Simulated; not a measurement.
# Straining TiO2 (Pbcn): density functionals against G0W0, part 2 of 3

Does the cheap functional get the change of gap under strain right for TiO2 (Pbcn)?

A semilocal functional, HSE06 and G0W0, plane waves, PAW. Known limits of the many-body steps: not at the basis limit; coarse k mesh.

So far. Step 9 (Hydrostatic +3.0 %: HSE06): The gap stands +1.57 eV against LDA. Step 11 (Hydrostatic -0.5 %: LDA): The gap is indirect, with the least direct gap 0.06 eV higher. The pressure of -5 GPa says that this functional would shrink the cell; it is kept.

## (12) Hydrostatic -0.5 %: G0W0

This step: G0W0 on LDA, plane waves, PAW; PAW set soft_1.

input.yaml reads:

```yaml
crystal:
  lattice:
    - [4.5226228022, 0.0, 0.0]
    - [0.0, 5.4920213428, 0.0]
    - [0.0, 0.0, 4.8846508757]
  atoms:
    - { symbol: Ti, position: [0.5, 0.6733415454, 0.75] }
    - { symbol: Ti, position: [0.0, 0.8266584546, 0.25] }
    - { symbol: Ti, position: [0.5, 0.3266584546, 0.25] }
    - { symbol: Ti, position: [0.0, 0.1733415454, 0.75] }
    - { symbol: O, position: [0.7273856086, 0.6200650065, 0.082036977] }
    - { symbol: O, position: [0.2273856086, 0.8799349935, 0.917963023] }
    - { symbol: O, position: [0.7726143914, 0.8799349935, 0.582036977] }
    - { symbol: O, position: [0.2726143914, 0.6200650065, 0.417963023] }
    - { symbol: O, position: [0.7273856086, 0.3799349935, 0.582036977] }
    - { symbol: O, position: [0.2273856086, 0.1200650065, 0.417963023] }
    - { symbol: O, position: [0.7726143914, 0.1200650065, 0.082036977] }
    - { symbol: O, position: [0.2726143914, 0.3799349935, 0.917963023] }
kpoints:
  mp_grid: { grid: [4, 2, 4] }
hamiltonian:
  xc: lda
  pseudopotentials: { kind: paw, paw: { folder: soft_1 }, xc_functional: pbe }
scf:
  occupations: { method: fixed }
gw:
  n_empty_bands: 463
  ecut_chi: 140
  qp_bands: [v4, c4]
  qp_kpoints: band_edges
  screening: { model: contour_deformation }
```

Launch:

```bash
> dft run input.yaml --threads 2 --pin off --max-ram 92160MiB --backend cuda --events-out ev --progress --plain --runs-dir out --devices 1 --max-vram 13GiB
```

Run time: 34 s. Hardware: 1 × NVIDIA H100 80GB HBM3 (shared by 6 runs) with 2 threads of AMD EPYC 7R13 (Zen 3), shared host; peak memory 2.1 GiB; 57 s of CPU time.

This step gave:

```
bands summed                                 : 511
RPA ε∞ on this mesh (eigenvalues)            : 6.613, 7.565, 8.000
plane waves in the screening matrix          : 463
G0W0 gap on the mesh                         : 4.135 eV
k of the valence top                         : 0, 0, 0
k of the conduction bottom                   : 0, 0, -0.5
starting gap on the mesh                     : 2.594 eV
least direct G0W0 gap on the computed points : 4.278 eV
```

The gap on the mesh goes from 2.59 eV to 4.13 eV, a correction of +1.54 eV. Between the two edge states, bare exchange in place of the xc potential would open the gap by 12.73 eV, and correlation takes back 11.19 eV.

## (13) Hydrostatic -0.5 %: HSE06

This step: DFT, HSE06, plane waves, PAW; PAW set soft_1.

Edit input.yaml of step 12 so:

```diff
@@ -20,12 +20,24 @@
   mp_grid: { grid: [4, 2, 4] }
+  band_path:
+    path:
+      - [0.0, 0.0, 0.0]
+      - [0.5, 0.0, 0.0]
+      - [0.5, 0.5, 0.0]
+      - [0.0, 0.5, 0.0]
+      - [0.0, 0.0, 0.5]
+      - [0.5, 0.0, 0.5]
+      - [0.5, 0.5, 0.5]
+      - [0.0, 0.5, 0.5]
+    npoints: 1
 hamiltonian:
-  xc: lda
-  pseudopotentials: { kind: paw, paw: { folder: soft_1 }, xc_functional: pbe }
+  xc: hse06
+  pseudopotentials: { kind: paw, paw: { folder: soft_1 } }
 scf:
   occupations: { method: fixed }
-gw:
-  n_empty_bands: 463
-  ecut_chi: 140
-  qp_bands: [v4, c4]
-  qp_kpoints: band_edges
-  screening: { model: contour_deformation }
+  n_extra_bands: 8
+output:
+  eigenvalues: true
+  write_density: true
+  write_potential: true
+  elf: true
+  volumetric_format: npy
```

It took 48 s on 1 × NVIDIA H100 80GB HBM3 (shared by 6 runs) with 2 threads; peak memory 1.5 GiB; 59 s of CPU time.

Numbers from this step:

- gap: 4.205 eV
- valence top at: Γ
- conduction bottom at: Z
- least direct gap: 4.270 eV

The gap stands +1.61 eV against LDA.

## (14) Uniaxial along z +1.0 %: relaxing the ions

This step: DFT, LDA, plane waves, PAW; PAW set soft_1.

The cell differs from the one that the last finished run ended in (a 4.523 → 4.545 Å, b 5.492 → 5.520 Å, c 4.885 → 4.958 Å).

input.yaml reads:

```yaml
crystal:
  lattice:
    - [4.54534955, 0.0, 0.0]
    - [0.0, 5.51961944, 0.0]
    - [0.0, 0.0, 4.9582888286]
  atoms:
    - { symbol: Ti, position: [0.5, 0.6735433344, 0.75] }
    - { symbol: Ti, position: [0.0, 0.8264566656, 0.25] }
    - { symbol: Ti, position: [0.5, 0.3264566656, 0.25] }
    - { symbol: Ti, position: [0.0, 0.1735433344, 0.75] }
    - { symbol: O, position: [0.7267146829, 0.6214461128, 0.0822389199] }
    - { symbol: O, position: [0.2267146829, 0.8785538872, 0.9177610801] }
    - { symbol: O, position: [0.7732853171, 0.8785538872, 0.5822389199] }
    - { symbol: O, position: [0.2732853171, 0.6214461128, 0.4177610801] }
    - { symbol: O, position: [0.7267146829, 0.3785538872, 0.5822389199] }
    - { symbol: O, position: [0.2267146829, 0.1214461128, 0.4177610801] }
    - { symbol: O, position: [0.7732853171, 0.1214461128, 0.0822389199] }
    - { symbol: O, position: [0.2732853171, 0.3785538872, 0.9177610801] }
kpoints:
  mp_grid: { grid: [4, 4, 4] }
hamiltonian:
  xc: lda
  pseudopotentials: { kind: paw, paw: { folder: soft_1 }, xc_functional: pbe }
scf:
  occupations: { method: fermi_dirac, width: 0.02 }
relax:
  f_tol: 0.01
```

The job ended after 8.2 s (1 × NVIDIA H100 80GB HBM3 (shared by 6 runs) with 2 threads; peak memory 0.98 GiB).

Step by step:

| step | energy less that of the first step (eV) | largest force component (eV/Å) |
| --- | --- | --- |
| 1 | 0.0000 | 0.0460 |
| 2 | -0.0015 | 0.0166 |
| 3 | -0.0019 | 0.0113 |
| 4 | -0.0019 | 0.0052 |

Forces are held to the 8 operations that the run works with; a distortion that breaks them can't arise in this run.

## (15) Uniaxial along z +1.0 %: LDA

input.yaml reads:

```yaml
crystal:
  lattice:
    - [4.54534955, 0.0, 0.0]
    - [0.0, 5.51961944, 0.0]
    - [0.0, 0.0, 4.9582888286]
  atoms:
    - { symbol: Ti, position: [0.5, 0.6720560514, 0.75] }
    - { symbol: Ti, position: [0.0, 0.8279439486, 0.25] }
    - { symbol: Ti, position: [0.5, 0.3279439486, 0.25] }
    - { symbol: Ti, position: [0.0, 0.1720560514, 0.75] }
    - { symbol: O, position: [0.7260665351, 0.6228938448, 0.0822482941] }
    - { symbol: O, position: [0.2260665351, 0.8771061552, 0.9177517059] }
    - { symbol: O, position: [0.7739334649, 0.8771061552, 0.5822482941] }
    - { symbol: O, position: [0.2739334649, 0.6228938448, 0.4177517059] }
    - { symbol: O, position: [0.7260665351, 0.3771061552, 0.5822482941] }
    - { symbol: O, position: [0.2260665351, 0.1228938448, 0.4177517059] }
    - { symbol: O, position: [0.7739334649, 0.1228938448, 0.0822482941] }
    - { symbol: O, position: [0.2739334649, 0.3771061552, 0.9177517059] }
kpoints:
  mp_grid: { grid: [6, 4, 6] }
  band_path:
    path:
      - [0.0, 0.0, 0.0]
      - [0.5, 0.0, 0.0]
      - [0.5, 0.5, 0.0]
      - [0.0, 0.5, 0.0]
      - [0.0, 0.0, 0.5]
      - [0.5, 0.0, 0.5]
      - [0.5, 0.5, 0.5]
      - [0.0, 0.5, 0.5]
    npoints: 1
hamiltonian:
  xc: lda
  pseudopotentials: { kind: paw, paw: { folder: soft_1 }, xc_functional: pbe }
scf:
  occupations: { method: fermi_dirac, width: 0.02 }
  n_extra_bands: 8
output:
  eigenvalues: true
  forces: true
  stress: true
```

Run time: 11 s. Hardware: 1 × NVIDIA H100 80GB HBM3 (shared by 6 runs) with 2 threads; peak memory 0.97 GiB.

This step gave:

```
pressure             : -10.71 GPa
gap                  : 2.459 eV
valence top at       : Γ
conduction bottom at : Z
least direct gap     : 2.525 eV
```

The gap is indirect, with the least direct gap 0.07 eV higher. The pressure of -11 GPa says that this functional would shrink the cell; it is kept.

## (16) Uniaxial along z +1.0 %: G0W0

This step: G0W0 on LDA, plane waves, PAW; PAW set soft_1.

input.yaml, the sections that differ from step 15:

```yaml
kpoints:
  mp_grid: { grid: [4, 2, 4] }
scf:
  occupations: { method: fixed }
gw:
  n_empty_bands: 463
  ecut_chi: 140
  qp_bands: [v4, c4]
  qp_kpoints: band_edges
  screening: { model: contour_deformation }
# crystal, hamiltonian: as in step 15
# output: removed
```

Run time: 52 s. Hardware: 1 × NVIDIA H100 80GB HBM3 (shared by 6 runs) with 2 threads; peak memory 2.1 GiB; 83 s of CPU time.

Numbers from this step:

```
bands summed                                 : 511
RPA ε∞ on this mesh (eigenvalues)            : 6.600, 7.685, 8.093
plane waves in the screening matrix          : 463
G0W0 gap on the mesh                         : 3.983 eV
k of the valence top                         : 0, 0, 0
k of the conduction bottom                   : 0, 0, -0.5
starting gap on the mesh                     : 2.458 eV
least direct G0W0 gap on the computed points : 4.123 eV
```

The gap on the mesh goes from 2.46 eV to 3.98 eV, a correction of +1.53 eV. Between the two edge states, bare exchange in place of the xc potential would open the gap by 13.00 eV, and correlation takes back 11.48 eV.

## (17) Uniaxial along z +1.0 %: HSE06

This step: DFT, HSE06, plane waves, PAW; PAW set soft_1.

Edit input.yaml of step 16 so:

```diff
@@ -20,12 +20,20 @@
   mp_grid: { grid: [4, 2, 4] }
+  band_path:
+    path:
+      - [0.0, 0.0, 0.0]
+      - [0.5, 0.0, 0.0]
+      - [0.5, 0.5, 0.0]
+      - [0.0, 0.5, 0.0]
+      - [0.0, 0.0, 0.5]
+      - [0.5, 0.0, 0.5]
+      - [0.5, 0.5, 0.5]
+      - [0.0, 0.5, 0.5]
+    npoints: 1
 hamiltonian:
-  xc: lda
-  pseudopotentials: { kind: paw, paw: { folder: soft_1 }, xc_functional: pbe }
+  xc: hse06
+  pseudopotentials: { kind: paw, paw: { folder: soft_1 } }
 scf:
   occupations: { method: fixed }
-gw:
-  n_empty_bands: 463
-  ecut_chi: 140
-  qp_bands: [v4, c4]
-  qp_kpoints: band_edges
-  screening: { model: contour_deformation }
+  n_extra_bands: 8
+output:
+  eigenvalues: true
```

The job ended after 41 s (1 × NVIDIA H100 80GB HBM3 (shared by 6 runs) with 2 threads; peak memory 1.5 GiB).

Numbers from this step:

| Property | Result |
| --- | --- |
| gap | 4.079 eV |
| valence top at | Γ |
| conduction bottom at | Z |
| least direct gap | 4.147 eV |

The gap stands +1.62 eV against LDA.

## (18) Biaxial in xy -0.5 %: relaxing the ions

This step: DFT, LDA, plane waves, PAW; PAW set soft_1.

The cell differs from the one that the last finished run ended in (a 4.545 → 4.523 Å, b 5.520 → 5.492 Å, c 4.958 → 4.909 Å).

input.yaml reads:

```yaml
crystal:
  lattice:
    - [4.5226228022, 0.0, 0.0]
    - [0.0, 5.4920213428, 0.0]
    - [0.0, 0.0, 4.90919686]
  atoms:
    - { symbol: Ti, position: [0.5, 0.6735433344, 0.75] }
    - { symbol: Ti, position: [0.0, 0.8264566656, 0.25] }
    - { symbol: Ti, position: [0.5, 0.3264566656, 0.25] }
    - { symbol: Ti, position: [0.0, 0.1735433344, 0.75] }
    - { symbol: O, position: [0.7267146829, 0.6214461128, 0.0822389199] }
    - { symbol: O, position: [0.2267146829, 0.8785538872, 0.9177610801] }
    - { symbol: O, position: [0.7732853171, 0.8785538872, 0.5822389199] }
    - { symbol: O, position: [0.2732853171, 0.6214461128, 0.4177610801] }
    - { symbol: O, position: [0.7267146829, 0.3785538872, 0.5822389199] }
    - { symbol: O, position: [0.2267146829, 0.1214461128, 0.4177610801] }
    - { symbol: O, position: [0.7732853171, 0.1214461128, 0.0822389199] }
    - { symbol: O, position: [0.2732853171, 0.3785538872, 0.9177610801] }
kpoints:
  mp_grid: { grid: [4, 4, 4] }
hamiltonian:
  xc: lda
  pseudopotentials: { kind: paw, paw: { folder: soft_1 }, xc_functional: pbe }
scf:
  occupations: { method: fermi_dirac, width: 0.02 }
relax:
  f_tol: 0.01
```

It took 5.8 s on 1 × NVIDIA H100 80GB HBM3 (shared by 6 runs) with 2 threads; peak memory 0.98 GiB; 5 s of CPU time.

Hardly anything moved in the relaxation; the energy changed by under 0.2 meV an atom.

## (19) Biaxial in xy -0.5 %: LDA

input.yaml reads:

```yaml
crystal:
  lattice:
    - [4.5226228022, 0.0, 0.0]
    - [0.0, 5.4920213428, 0.0]
    - [0.0, 0.0, 4.90919686]
  atoms:
    - { symbol: Ti, position: [0.5, 0.672879881, 0.75] }
    - { symbol: Ti, position: [0.0, 0.827120119, 0.25] }
    - { symbol: Ti, position: [0.5, 0.327120119, 0.25] }
    - { symbol: Ti, position: [0.0, 0.172879881, 0.75] }
    - { symbol: O, position: [0.7270549497, 0.6207015351, 0.0819492948] }
    - { symbol: O, position: [0.2270549497, 0.8792984649, 0.9180507052] }
    - { symbol: O, position: [0.7729450503, 0.8792984649, 0.5819492948] }
    - { symbol: O, position: [0.2729450503, 0.6207015351, 0.4180507052] }
    - { symbol: O, position: [0.7270549497, 0.3792984649, 0.5819492948] }
    - { symbol: O, position: [0.2270549497, 0.1207015351, 0.4180507052] }
    - { symbol: O, position: [0.7729450503, 0.1207015351, 0.0819492948] }
    - { symbol: O, position: [0.2729450503, 0.3792984649, 0.9180507052] }
kpoints:
  mp_grid: { grid: [6, 4, 6] }
  band_path:
    path:
      - [0.0, 0.0, 0.0]
      - [0.5, 0.0, 0.0]
      - [0.5, 0.5, 0.0]
      - [0.0, 0.5, 0.0]
      - [0.0, 0.0, 0.5]
      - [0.5, 0.0, 0.5]
      - [0.5, 0.5, 0.5]
      - [0.0, 0.5, 0.5]
    npoints: 1
hamiltonian:
  xc: lda
  pseudopotentials: { kind: paw, paw: { folder: soft_1 }, xc_functional: pbe }
scf:
  occupations: { method: fermi_dirac, width: 0.02 }
  n_extra_bands: 8
output:
  eigenvalues: true
  forces: true
  stress: true
```

The job ended after 11 s (1 × NVIDIA H100 80GB HBM3 (shared by 6 runs) with 2 threads; peak memory 0.97 GiB; 19 s of CPU time).

Numbers from this step:

```yaml
pressure: -6.519 GPa
gap: 2.565 eV
valence_top_at: Γ
conduction_bottom_at: Z
least_direct_gap: 2.632 eV
```

The gap is indirect, with the least direct gap 0.07 eV higher. The pressure of -7 GPa says that this functional would shrink the cell; it is kept.

## (20) Biaxial in xy -0.5 %: G0W0

This step: G0W0 on LDA, plane waves, PAW; PAW set soft_1.

input.yaml, the sections that differ from step 19:

```yaml
kpoints:
  mp_grid: { grid: [4, 2, 4] }
scf:
  occupations: { method: fixed }
gw:
  n_empty_bands: 463
  ecut_chi: 140
  qp_bands: [v4, c4]
  qp_kpoints: band_edges
  screening: { model: contour_deformation }
# crystal, hamiltonian: as in step 19
# output: removed
```

It took 30 s on 1 × NVIDIA H100 80GB HBM3 (shared by 6 runs) with 2 threads; peak memory 2.1 GiB.

Numbers from this step:

* bands summed: 511
* RPA ε∞ on this mesh (eigenvalues): 6.622, 7.603, 8.010
* plane waves in the screening matrix: 463
* G0W0 gap on the mesh: 4.098 eV
* k of the valence top: 0, 0, 0
* k of the conduction bottom: 0, 0, -0.5
* starting gap on the mesh: 2.564 eV
* least direct G0W0 gap on the computed points: 4.243 eV

The gap on the mesh goes from 2.56 eV to 4.10 eV, a correction of +1.53 eV. Between the two edge states, bare exchange in place of the xc potential would open the gap by 12.73 eV, and correlation takes back 11.20 eV.

## (21) Biaxial in xy -0.5 %: HSE06

This step: DFT, HSE06, plane waves, PAW; PAW set soft_1.

Edit input.yaml of step 20 so:

```diff
@@ -20,12 +20,20 @@
   mp_grid: { grid: [4, 2, 4] }
+  band_path:
+    path:
+      - [0.0, 0.0, 0.0]
+      - [0.5, 0.0, 0.0]
+      - [0.5, 0.5, 0.0]
+      - [0.0, 0.5, 0.0]
+      - [0.0, 0.0, 0.5]
+      - [0.5, 0.0, 0.5]
+      - [0.5, 0.5, 0.5]
+      - [0.0, 0.5, 0.5]
+    npoints: 1
 hamiltonian:
-  xc: lda
-  pseudopotentials: { kind: paw, paw: { folder: soft_1 }, xc_functional: pbe }
+  xc: hse06
+  pseudopotentials: { kind: paw, paw: { folder: soft_1 } }
 scf:
   occupations: { method: fixed }
-gw:
-  n_empty_bands: 463
-  ecut_chi: 140
-  qp_bands: [v4, c4]
-  qp_kpoints: band_edges
-  screening: { model: contour_deformation }
+  n_extra_bands: 8
+output:
+  eigenvalues: true
```

Run time: 33 s. Hardware: 1 × NVIDIA H100 80GB HBM3 (shared by 6 runs) with 2 threads; peak memory 1.5 GiB.

This step gave:

```
gap                  : 4.173 eV
valence top at       : Γ
conduction bottom at : Z
least direct gap     : 4.245 eV
```

The gap stands +1.61 eV against LDA.

## (22) Uniaxial along x -0.5 %: relaxing the ions

This step: DFT, LDA, plane waves, PAW; PAW set soft_1.

The cell differs from the one that the last finished run ended in (b 5.492 → 5.520 Å).

input.yaml reads:

```yaml
crystal:
  lattice:
    - [4.5226228022, 0.0, 0.0]
    - [0.0, 5.51961944, 0.0]
    - [0.0, 0.0, 4.90919686]
  atoms:
    - { symbol: Ti, position: [0.5, 0.6735433344, 0.75] }
    - { symbol: Ti, position: [0.0, 0.8264566656, 0.25] }
    - { symbol: Ti, position: [0.5, 0.3264566656, 0.25] }
    - { symbol: Ti, position: [0.0, 0.1735433344, 0.75] }
    - { symbol: O, position: [0.7267146829, 0.6214461128, 0.0822389199] }
    - { symbol: O, position: [0.2267146829, 0.8785538872, 0.9177610801] }
    - { symbol: O, position: [0.7732853171, 0.8785538872, 0.5822389199] }
    - { symbol: O, position: [0.2732853171, 0.6214461128, 0.4177610801] }
    - { symbol: O, position: [0.7267146829, 0.3785538872, 0.5822389199] }
    - { symbol: O, position: [0.2267146829, 0.1214461128, 0.4177610801] }
    - { symbol: O, position: [0.7732853171, 0.1214461128, 0.0822389199] }
    - { symbol: O, position: [0.2732853171, 0.3785538872, 0.9177610801] }
kpoints:
  mp_grid: { grid: [4, 4, 4] }
hamiltonian:
  xc: lda
  pseudopotentials: { kind: paw, paw: { folder: soft_1 }, xc_functional: pbe }
scf:
  occupations: { method: fermi_dirac, width: 0.02 }
relax:
  f_tol: 0.01
```

It took 7 s on 1 × NVIDIA H100 80GB HBM3 (shared by 6 runs) with 2 threads; peak memory 0.98 GiB.

No atom moved by 0.005 Å in the relaxation.

[end of part 2 of 3]

[Paths, hosts, dates, memory and timing lines, banners, echoed tables and standing remarks are left out of the program output.]

[Logs are printed without paths, hosts, clocks, repeated set-up lines and the standing remarks that a program may print on its own settings, such as how far it seeks lower states.]

[Runs of the session that timed out or met a known fault of the program may be left out.]

[Cells called generated may have been cut or substituted from an entry of the Crystallography Open Database or the Materials Project.]

[Hosts, paths, dates, database ids (printed as entryN), source tags and the programs' standing remarks are cut or masked in the printed files.]
